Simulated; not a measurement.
## Band extrema and thermoelectric coefficients of RbH

Aim: where do the bands of RbH have their extrema, how heavy are electrons and holes, and what Seebeck coefficient follows?

Calculated with an electronic-structure code; DFT LDA, scalar-relativistic, plane waves, norm-conserving pseudopotentials.

The database entry behind the starting cell differs from later determinations by our own check (0.1 to 0.3 % short, probably kX units), so it need not match the best structure at ambient conditions.

### 1. The starting structure

The structure is cubic, space group Fm-3m (No. 225). The conventional cell has a = 6.037 Å, b = 6.037 Å, c = 6.037 Å, α = 90.00°, β = 90.00°, γ = 90.00°. Rb has 6 H at 3.02 Å nearest. H has 6 Rb at 3.02 Å nearest. Farther neighbours are not listed.

### 2. A first look on a coarse mesh

A cheap first run: it tells metal from semiconductor and sets the mesh and the occupations of what follows.

Input file input.yaml:

```yaml
crystal:
  lattice:
    - [0.0, 3.0185, 3.0185]
    - [3.0185, 0.0, 3.0185]
    - [3.0185, 3.0185, 0.0]
  atoms:
    - { symbol: Rb, position: [0.0, 0.0, 0.0] }
    - { symbol: H, position: [0.5, 0.5, 0.5] }
kpoints:
  mp_grid: { grid: [6, 6, 6] }
hamiltonian:
  xc: lda
  pseudopotentials: { kind: nc }
scf:
  occupations: { method: gaussian, width: 0.1 }
output:
  forces: true
  stress: true
  eigenvalues: true
```

Run with:

```sh
$ dft run input.yaml --threads 4 --pin off --max-ram 9216MiB --backend cpu --events-out ev --progress --plain --runs-dir out
```

Numbers of over 12 decimals in the logs are rounded to 6 here.

Output:

```text
Engine: dft, x86_64-unknown-linux-gnu
Pseudopotentials: kind: nc
Pseudopotential: Rb, nc, valence charge 9, recommended cutoff 571.439111 eV (normal), Rb.nc.paw (PseudoDojo's, or run here from an input of PseudoDojo's)
Pseudopotential: H, nc, valence charge 1, recommended cutoff 1006.821291 eV (normal), H.nc.paw (PseudoDojo's, or run here from an input of PseudoDojo's)
Functional definition: SPW92
  exchange = slater_x
  correlation = pw_c
Crystal: 2 atoms, lattice volume = 55.005 Å³
Basis set: ecut = 1006.821291 eV, 3943 PW (Γ)
Bands: 9, of which v1, the nominal top of the filled ones, is band 5 counted from 1 (4 counted from 0)
Symmetry: 48 space group operations
Space group: Fm-3m (ITA 225), of the structure as read, at distance tolerance 3.8e-5 Å
k-points: 16 of 216
Non-local potential: Rb, projectors of the file, l = 0: 2, l = 1: 2, l = 2: 2
Non-local potential: H, projectors of the file, l = 0: 2, l = 1: 1
Initial density: superposition of atomic densities (chi_scale 0.1, normalization cell, long waves kept (reshape's long-wave potential 0.00 eV rms))
Initial wavefunctions: pseudopotential atomic-orbital guess
Functional: x = slater, c = lda
SCF iter   1: F=—  HF=-754.091984 eV  |F-HF|=—  |Δ(HF+E_count)|=         —  Δρ=3.77e-2  dr2=1.27e0  ethr=3.10e-3  ⟨swp⟩=6.4  Hψ=1198  notcnv=0
preconditioner: auto → none  [insulator: Δε(μ)=3.762 eV  Ē_g=13.591 eV  σ=0.100 eV  W_gap=1.00  n_scr=8 (ndim 8)  ℏωp=14.2 eV  f_vac=0.000  D(μ)=0.00/eV (n_scr^D=0)  ε∞_Penn≈2.1]
SCF iter   2: F=—  HF=-753.642082 eV  |F-HF|=—  |Δ(HF+E_count)|=   4.50e-1  Δρ=5.71e-3  dr2=3.14e-2  ethr=3.10e-3  ⟨swp⟩=3.0  Hψ=394  notcnv=0
SCF iter   3: F=—  HF=-753.641815 eV  |F-HF|=—  |Δ(HF+E_count)|=   2.67e-4  Δρ=2.73e-3  dr2=3.38e-3  ethr=3.14e-4  ⟨swp⟩=1.2  Hψ=256  notcnv=0
SCF iter   4: F=—  HF=-753.643237 eV  |F-HF|=—  |Δ(HF+E_count)|=   1.42e-3  Δρ=3.30e-4  dr2=5.61e-5  ethr=3.38e-5  ⟨swp⟩=1.1  Hψ=145  notcnv=0
SCF iter   5: F=—  HF=-753.643239 eV  |F-HF|=—  |Δ(HF+E_count)|=   2.47e-6  Δρ=3.25e-5  dr2=3.53e-7  ethr=5.61e-7  ⟨swp⟩=2.8  Hψ=224  notcnv=0
SCF iter   6: F=-753.643239 eV  HF=-753.643239 eV  |F-HF|=3.78e-8  |Δ(HF+E_count)|=   2.52e-7  Δρ=1.12e-5  dr2=6.29e-8  ethr=1.00e-9  ⟨swp⟩=7.7  Hψ=831  notcnv=0
SCF 1 converged in 6 iterations: F = -753.643239 eV  dr2 = 6.29e-8
SCF converged after 6 iterations
Free energy (F): -753.643239 eV
Harris-Foulkes:  -753.643239 eV  (|F-HF|=3.78e-8)
Internal energy: -753.643239 eV  (E = F + TS)
E sigma→0 (E₀):  -753.643239 eV
Fermi energy:    3.267232 eV
--- Per-component energies (eV) ---
  E_band       = -94.738012
  E_kinetic    = 211.214973
  E_local      = -399.662271  (includes V_loc(G=0)·N_el)
  E_nonlocal   = -34.720865
  E_hartree    = 141.123806
  E_xc         = -199.831144
  E_vxc        = -153.818476  (∫ρ·V_xc dr)
  E_ewald      = -471.767737
  E_smearing   = -0.000000  (= −TS)
  E_closure    = 0.000000  (closes the sum)
  Σ components = -753.643239   (vs F -753.643239, Δ=0.00e0)
--- Forces (eV/Å), atoms counted from 1 ---
  atom   1  Rb     0.00000000    -0.00000000    -0.00000000
  atom   2  H      0.00000000    -0.00000000     0.00000000
  max |Σ_I F_I| component: 5.19e-30 eV/Å
--- Stress (GPa, compression-positive) ---
       -1.466886      -0.000000       0.000000
        0.000000      -1.466886      -0.000000
        0.000000      -0.000000      -1.466886
  P = ⅓ Tr σ = -1.4669 GPa (-14.669 kbar)
--- Band table (eV; the first three rows and the last of 16) ---
  k-point 0: bands = ["-24.1358", "-8.0212", "-8.0212", "-8.0212", "-0.0019", "8.5406", "8.5936", "8.5936", "8.5936"]
  k-point 1: bands = ["-24.1260", "-8.1612", "-8.0359", "-8.0359", "0.4005", "7.2665", "8.5640", "8.7096", "8.7096"]
  k-point 2: bands = ["-24.1065", "-8.4204", "-8.0650", "-8.0650", "1.3404", "5.4588", "8.2941", "8.2941", "9.0023"]
  k-point 15: bands = ["-24.0840", "-8.4020", "-8.2620", "-8.2053", "1.4936", "6.4045", "6.8161", "8.2971", "11.2242"]
```

The job ended after 1.6 s (4 threads of Intel Xeon at 2.50GHz (Skylake/Cascade Lake), shared host; peak memory 0.34 GiB; 3 s of CPU time).

The column dr2 measures how far the density is from self-consistency, as an energy; F and HF (Harris–Foulkes) agree once it is small.

Numbers from this step:

```yaml
free_energy: -753.6432 eV
pressure: -1.467 GPa
energy_per_atom: -376.8216 eV
volume_per_atom: 27.50 Å³/atom
vbm_k: 0, 0, -0.5
cbm_k: 0, 0, -0.5
gap_on_the_ground_state_mesh: 2.536 eV
direct_gap_on_the_ground_state_mesh: 2.536 eV
```

The cell starts stretched (-1.5 GPa), and the mesh shows a gap of 2.54 eV.

### 3. Relaxing the structure

Gaps and masses hang on the geometry, which is therefore relaxed at this level first.

input.yaml, the sections that differ from step 2:

```yaml
kpoints:
  mp_grid: { grid: [8, 8, 8] }
scf:
  occupations: { method: gaussian, width: 0.02 }
relax:
  adjacent_minimum: "off"
  f_tol: 0.005
  max_steps: 80
  cell: { stress_tol: 0.05 }
# crystal, hamiltonian, output: as in step 2
```

Output:

```text
[...]
Crystal: 2 atoms, lattice volume = 55.005 Å³
Basis set: ecut = 1006.821291 eV, 3943 PW (Γ)
Bands: 9, of which v1, the nominal top of the filled ones, is band 5 counted from 1 (4 counted from 0)
Symmetry: 48 space group operations
[...]
k-points: 29 of 512
[...]
SCF iter   1: F=—  HF=-754.092089 eV  |F-HF|=—  |Δ(HF+E_count)|=         —  Δρ=3.76e-2  dr2=1.27e0  ethr=3.10e-3  ⟨swp⟩=7.0  Hψ=2261  notcnv=0
[...]
SCF iter   6: F=-753.643268 eV  HF=-753.643268 eV  |F-HF|=1.68e-8  |Δ(HF+E_count)|=   2.92e-7  Δρ=9.08e-6  dr2=3.46e-8  ethr=1.00e-9  ⟨swp⟩=7.7  Hψ=1423  notcnv=0
SCF 1 converged in 6 iterations: F = -753.643268 eV  dr2 = 3.46e-8
relax step   1: F+E_penalty+E_count = -753.64326760 eV  Δ(F+E_penalty+E_count) = +0.000e0 eV  max|allowed force component| = 1.479e-30 eV/Å  Δτ_max = 0.0000 Å  P = -1.467 GPa  Ω = 55.005 Å³  (6 SCF iters, dr2 threshold 1.00e-7 eV, accepted)
Crystal: 2 atoms, lattice volume = 51.322 Å³
Basis set: ecut = 1006.821291 eV, 3719 PW (Γ)
[...]
iter 1 solved again at ethr=8.59e-5 eV; its pass at ethr=3.10e-3 eV (dr2=8.59e-3 eV) is discarded
[...]
SCF iter   5: F=-753.669530 eV  HF=-753.669530 eV  |F-HF|=1.78e-9  |Δ(HF+E_count)|=   6.34e-8  Δρ=2.16e-6  dr2=2.50e-9  ethr=2.00e-9  ⟨swp⟩=7.0  Hψ=1462  notcnv=0
SCF 2 converged in 5 iterations: F = -753.669530 eV  dr2 = 2.50e-9
relax step   2: F+E_penalty+E_count = -753.66952981 eV  Δ(F+E_penalty+E_count) = -2.626e-2 eV  max|allowed force component| = 7.231e-31 eV/Å  Δτ_max = 0.0000 Å  P = -0.760 GPa  Ω = 51.322 Å³  energy of the carried Pulay correction = +1.614e-4 eV  (5 SCF iters, dr2 threshold 2.00e-7 eV, accepted)
Crystal: 2 atoms, lattice volume = 47.879 Å³
Basis set: ecut = 1006.821291 eV, 3479 PW (Γ)
[...]
SCF iter   5: F=-753.676493 eV  HF=-753.676493 eV  |F-HF|=3.01e-9  |Δ(HF+E_count)|=   8.71e-8  Δρ=2.44e-6  dr2=3.85e-9  ethr=2.00e-9  ⟨swp⟩=6.8  Hψ=1438  notcnv=0
SCF 3 converged in 5 iterations: F = -753.676493 eV  dr2 = 3.85e-9
relax step   3: F+E_penalty+E_count = -753.67649297 eV  Δ(F+E_penalty+E_count) = -6.963e-3 eV  max|allowed force component| = 9.203e-31 eV/Å  Δτ_max = 0.0000 Å  P = +0.181 GPa  Ω = 47.879 Å³  energy of the carried Pulay correction = +3.227e-4 eV  (5 SCF iters, dr2 threshold 2.00e-7 eV, accepted)
[...]
relax step   4: F+E_penalty+E_count = -753.67678230 eV  Δ(F+E_penalty+E_count) = -2.893e-4 eV  max|allowed force component| = 7.889e-31 eV/Å  Δτ_max = 0.0000 Å  P = -0.015 GPa  Ω = 48.504 Å³  energy of the carried Pulay correction = +2.926e-4 eV  (4 SCF iters, dr2 threshold 8.17e-8 eV, accepted)
[...]
SCF iter   5: F=-753.676539 eV  HF=-753.676539 eV  |F-HF|=5.46e-12  |Δ(HF+E_count)|=  9.98e-11  Δρ=1.53e-7  dr2=9.38e-12  ethr=1.00e-12  ⟨swp⟩=5.7  Hψ=1229  notcnv=0
SCF 5 converged in 5 iterations: F = -753.676539 eV  dr2 = 9.38e-12
relax step   5: F+E_penalty+E_count = -753.67653934 eV  Δ(F+E_penalty+E_count) = +2.430e-4 eV  max|allowed force component| = 8.382e-31 eV/Å  Δτ_max = 0.0000 Å  P = -0.017 GPa  Ω = 48.504 Å³  stress off target by 1.74e-2 GPa  SCF on the basis re-selected at this cell (its energy is not comparable with the rows above)  (5 SCF iters)
basis re-selected at this cell: Δ(F+E_penalty+E_count) = +2.430e-4 eV, ΔP = -0.002 GPa vs the last step (what re-selecting the basis moved, of the pressure what is left beyond the Pulay correction that the steps carried, after the strain that the cell walked since its last selection, with what the two solves' SCF thresholds leave and, on support functions, any second-order correction that the steps lacked; it is no m [...]
SCF converged after 5 iterations
Free energy (F): -753.676539 eV
[...]
Internal energy: -753.676539 eV  (E = F + TS)
E sigma→0 (E₀):  -753.676539 eV
Fermi energy:    4.157072 eV
[...]
--- Stress (GPa, compression-positive) ---
       -0.017436       0.000000      -0.000000
        0.000000      -0.017436       0.000000
       -0.000000       0.000000      -0.017436
  P = ⅓ Tr σ = -0.0174 GPa (-0.174 kbar)
--- Band table (eV; the first three rows and the last of 29) ---
[...]
--- Relaxed structure (4 steps of the walk, 4 accepted, 1 SCFs on fresh bases) ---
  F+E_penalty+E_count = -753.67653934 eV   max|allowed force component| = 8.382e-31 eV/Å   (the final SCF, on the basis selected at the relaxed cell)
  cell:  # Å, volume = 48.5041 Å³
    - [0, 2.894562, 2.894562]
    - [2.894562, 0, 2.894562]
    - [2.894562, 2.894562, 0]
  atoms:
    - { symbol: Rb, position: [0, 0, 0] }
    - { symbol: H, position: [0.5, 0.5, 0.5] }
```

It took 12 s on 4 threads; peak memory 0.41 GiB; 28 s of CPU time.

Relaxation path:

```csv
step,energy less that of the first step (eV),largest force component (eV/Å),pressure (GPa),volume (Å³)
1,0.0000,0.0000,-1.47,55.01
2,-0.0263,0.0000,-0.76,51.32
3,-0.0332,0.0000,0.18,47.88
4,-0.0335,0.0000,-0.01,48.50
5*,-0.0333,0.0000,-0.02,48.50
```

Relaxation steps marked * repeat the geometry before them on a plane-wave basis chosen anew for their cell, so energy and pressure can jump there.

Forces are held to the 48 operations that the run works with; a distortion that breaks them can't arise in this run.

```csv
"conventional cell, symmetrised",before,after,change
a (Å),6.037,5.789,-4.1 %
b (Å),6.037,5.789,-4.1 %
c (Å),6.037,5.789,-4.1 %
volume (Å³/atom),27.50,24.25,-11.8 %
```

The relaxed structure:

```
Rb H
1.0
     0.00000    2.89456    2.89456
     2.89456    0.00000    2.89456
     2.89456    2.89456    0.00000
Rb H
1 1
Direct
  0.00000 0.00000 0.00000
  0.50000 0.50000 0.50000
```

This step gave:

- free energy: -753.6765 eV
- pressure: -0.01744 GPa
- energy per atom: -376.8383 eV
- volume per atom: 24.25 Å³/atom
- gap on the ground-state mesh: 2.428 eV
- direct gap on the ground-state mesh: 2.428 eV

The relaxation ends with a pressure of -0.02 GPa.

### 4. Relaxing the structure

This relaxation starts from the cell in which the run before ended, with a plane-wave basis chosen for that cell.

Edit input.yaml of step 3 so:

```diff
@@ -2,5 +2,5 @@
   lattice:
-    - [0.0, 3.0185, 3.0185]
-    - [3.0185, 0.0, 3.0185]
-    - [3.0185, 3.0185, 0.0]
+    - [0.0, 2.8945624166, 2.8945624166]
+    - [2.8945624166, 0.0, 2.8945624166]
+    - [2.8945624166, 2.8945624166, 0.0]
   atoms:
```

Output:

```text
[...]
Crystal: 2 atoms, lattice volume = 48.504 Å³
Basis set: ecut = 1006.821291 eV, 3527 PW (Γ)
Bands: 9, of which v1, the nominal top of the filled ones, is band 5 counted from 1 (4 counted from 0)
Symmetry: 48 space group operations
[...]
k-points: 29 of 512
[...]
P = ⅓ Tr σ = -0.0174 GPa (-0.174 kbar)
--- Band table (eV; the first three rows and the last of 29) ---
[...]
--- Relaxed structure (1 steps of the walk, 1 accepted, 1 SCFs on fresh bases) ---
[...]
cell:  # Å, volume = 48.5041 Å³
    - [0.0, 2.8945624166, 2.8945624166]
    - [2.8945624166, 0.0, 2.8945624166]
    - [2.8945624166, 2.8945624166, 0.0]
  atoms:
    - { symbol: Rb, position: [0.0, 0.0, 0.0] }
    - { symbol: H, position: [0.500000, 0.500000, 0.500000] }
[key lines of the parts left out:]
SCF converged after 4 iterations
Free energy (F): -753.676539 eV
Fermi energy:    4.157068 eV
```

Wall time 4.7 s (4 threads); peak memory 0.39 GiB; 11 s of CPU time.

Little changed from the start: no atom moved by 0.005 Å and no cell edge by 0.1 %.

### 5. Tight relaxation

The runs that follow take small differences, which need a base closer to rest than an ordinary relaxation gives.

input.yaml, the sections that differ from step 4:

```yaml
scf:
  occupations: { method: fixed }
relax:
  adjacent_minimum: "off"
  f_tol: 0.001
  max_steps: 60
  cell: { stress_tol: 0.01 }
# crystal, kpoints, hamiltonian, output: as in step 4
```

Output:

```text
[...]
Crystal: 2 atoms, lattice volume = 48.504 Å³
Basis set: ecut = 1006.821291 eV, 3527 PW (Γ)
Bands: 9, of which v1, the nominal top of the filled ones, is band 5 counted from 1 (4 counted from 0)
Symmetry: 48 space group operations
[...]
k-points: 29 of 512
[...]
-0.000000       0.000000      -0.005912
  P = ⅓ Tr σ = -0.0059 GPa (-0.059 kbar)
--- Band table (eV; the first three rows and the last of 29) ---
[...]
--- Relaxed structure (2 steps of the walk, 2 accepted, 1 SCFs on fresh bases) ---
[...]
cell:  # Å, volume = 48.4662 Å³
    - [0, 2.893807, 2.893807]
    - [2.893807, 0, 2.893807]
    - [2.893807, 2.893807, 0]
  atoms:
    - { symbol: Rb, position: [0, 0, 0] }
    - { symbol: H, position: [0.5, 0.5, 0.5] }
[key lines of the parts left out:]
SCF converged after 8 iterations
Free energy (F): -753.676541 eV
Fermi energy:    2.949595 eV
```

Wall time 7.3 s (4 threads); peak memory 0.39 GiB; 17 s of CPU time.

Little changed from the start: no atom moved by 0.005 Å and no cell edge by 0.1 %.

This step gave:

| Quantity | Value |
| --- | --- |
| pressure | -0.005912 GPa |
| volume per atom | 24.23 Å³/atom |
| gap on the ground-state mesh | 2.427 eV |
| direct gap on the ground-state mesh | 2.427 eV |

### 6. Band mesh and path

A mesh of 14×14×14 points at fixed density shows where the extrema lie and feeds the interpolation.

Input file input.yaml:

```yaml
crystal:
  lattice:
    - [0.0, 2.8938071362, 2.8938071362]
    - [2.8938071362, 0.0, 2.8938071362]
    - [2.8938071362, 2.8938071362, 0.0]
  atoms:
    - { symbol: Rb, position: [0.0, 0.0, 0.0] }
    - { symbol: H, position: [0.5, 0.5, 0.5] }
kpoints:
  mp_grid: { grid: [8, 8, 8] }
  band_path:
    path:
      - [[0.0, 0.0, 0.0], [0.5, 0.0, 0.5], [0.625, 0.25, 0.625]]
      - [[0.375, 0.375, 0.75], [0.0, 0.0, 0.0], [0.5, 0.5, 0.5], [0.5, 0.25, 0.75], [0.5, 0.0, 0.5]]
    npoints: 8
hamiltonian:
  xc: lda
  pseudopotentials: { kind: nc }
scf:
  occupations: { method: gaussian, width: 0.01 }
  n_extra_bands: 8
output:
  eigenvalues: true
  boltztrap: { nscf_kmesh: [14, 14, 14] }
checkpoint:
  read: start.run
  write: ck
  compress: false
  write_wavefunctions: false
  write_every: 100000
```

Output:

```text
[...]
Crystal: 2 atoms, lattice volume = 48.466 Å³
Basis set: ecut = 1006.821291 eV, 3527 PW (Γ)
Bands: 13, of which v1, the nominal top of the filled ones, is band 5 counted from 1 (4 counted from 0)
Symmetry: 48 space group operations
[...]
k-points: 29 of 512
[...]
SCF iter   2: F=-753.676541 eV  HF=-753.676541 eV  |F-HF|=1.57e-11  |Δ(HF+E_count)|=   1.85e-8  Δρ=2.98e-7  dr2=2.61e-11  ethr=1.00e-12  ⟨swp⟩=5.5  Hψ=1446  notcnv=0
SCF 1 converged in 2 iterations: F = -753.676541 eV  dr2 = 2.61e-11
NSCF: frozen V_eff on 50 k-points
[...]
SCF converged after 2 iterations
Free energy (F): -753.676541 eV
[...]
Internal energy: -753.676541 eV  (E = F + TS)
E sigma→0 (E₀):  -753.676541 eV
Fermi energy:    4.163038 eV
[...]
--- Band table (eV; the first three rows and the last of 29) ---
  k-point 0: bands = [... 1 lower, -6.9950, -6.9950, -6.9950, 0.6351, 9.5990, 9.5990, 9.5990, 10.0625, ... 4 higher]
  k-point 1: bands = [... 1 lower, -7.1193, -7.0072, -7.0072, 0.9131, 8.8234, 9.7144, 9.7144, 9.8708, ... 4 higher]
  k-point 2: bands = [... 1 lower, -7.3982, -7.0363, -7.0363, 1.6216, 7.3122, 9.5769, 9.5769, 9.9837, ... 4 higher]
  k-point 28: bands = [... 1 lower, -7.4442, -7.4442, -7.2717, 2.3252, 7.6392, 7.6392, 9.0647, 13.2753, ... 4 higher]
```

Wall time 7.1 s (4 threads); peak memory 0.39 GiB; 19 s of CPU time.

Electronic bands along the path, in eV, zero at the Fermi level of the run; v1 is the highest filled band, c1 the lowest empty one:

```csv
point,v1,c1,c2,c3,c4
Γ,-3.53,5.44,5.44,5.44,5.90
halfway,-2.50,3.67,3.77,6.18,6.18
X,-2.30,2.83,4.25,8.03,8.03
halfway,-2.17,2.90,4.13,7.03,7.23
U,-1.88,2.83,3.86,6.33,6.72
jump to K,-1.88,2.83,3.86,6.33,6.72
halfway,-2.22,3.10,3.85,5.69,6.43
Γ,-3.53,5.44,5.44,5.44,5.90
halfway,-2.54,3.15,5.41,5.41,5.82
L,-1.21,1.21,4.82,4.82,6.95
halfway,-1.54,2.09,3.98,5.39,8.02
W,-1.84,3.48,3.48,4.90,9.11
halfway,-2.08,3.01,4.01,5.92,8.35
X,-2.30,2.83,4.25,8.03,8.03
```

The electronic bands as a text plot (rows in eV, shown from -3.5 to 5.6 only):

```
    5.4 |++++               ++++     ++++++++         +++
    5.0 |  ++                        +       ++++ ++++   ++++
    4.7 |  ++                      ++    ++      ++++
    4.3 |    +       +++         ++                  +        +++
    3.9 |     ++  +++   +++     +++        +          ++    ++
    3.5 |     ++++         +++++                        ++++
    3.1 |         +             +           +            +  ++
    2.8 |          +++++++++  ++                        +     +++
    2.4 |                   ++               ++        +
    2.0 |                                      +      +
    1.6 |                                           ++
    1.2 |                                       ++++
    0.9 |
    0.5 |
    0.1 |
   -0.3 |
   -0.7 |
   -1.1 |                                        ***
   -1.4 |                   **                  *   ***
   -1.8 |                ***  **               *       ******
   -2.2 |       *********       *            **              ****
   -2.6 |     **                 **         *
   -3.0 |    *                     **      *
   -3.3 |****                        ******
         Γ           X  U|K            Γ         L        W     X
```

On this path the gap is direct, 2.43 eV, with the valence top at L and the conduction bottom at L.

[end of part 1 of 2]

[Launcher and loader lines and one remark on files are left out of these logs.]

[Logs are printed without paths, hosts, clocks, repeated set-up lines and the standing remarks that a program may print on its own settings, such as how far it seeks lower states.]

[Hosts, paths, dates, database ids (printed as entryN), source tags and the programs' standing remarks are cut or masked in the printed files.]
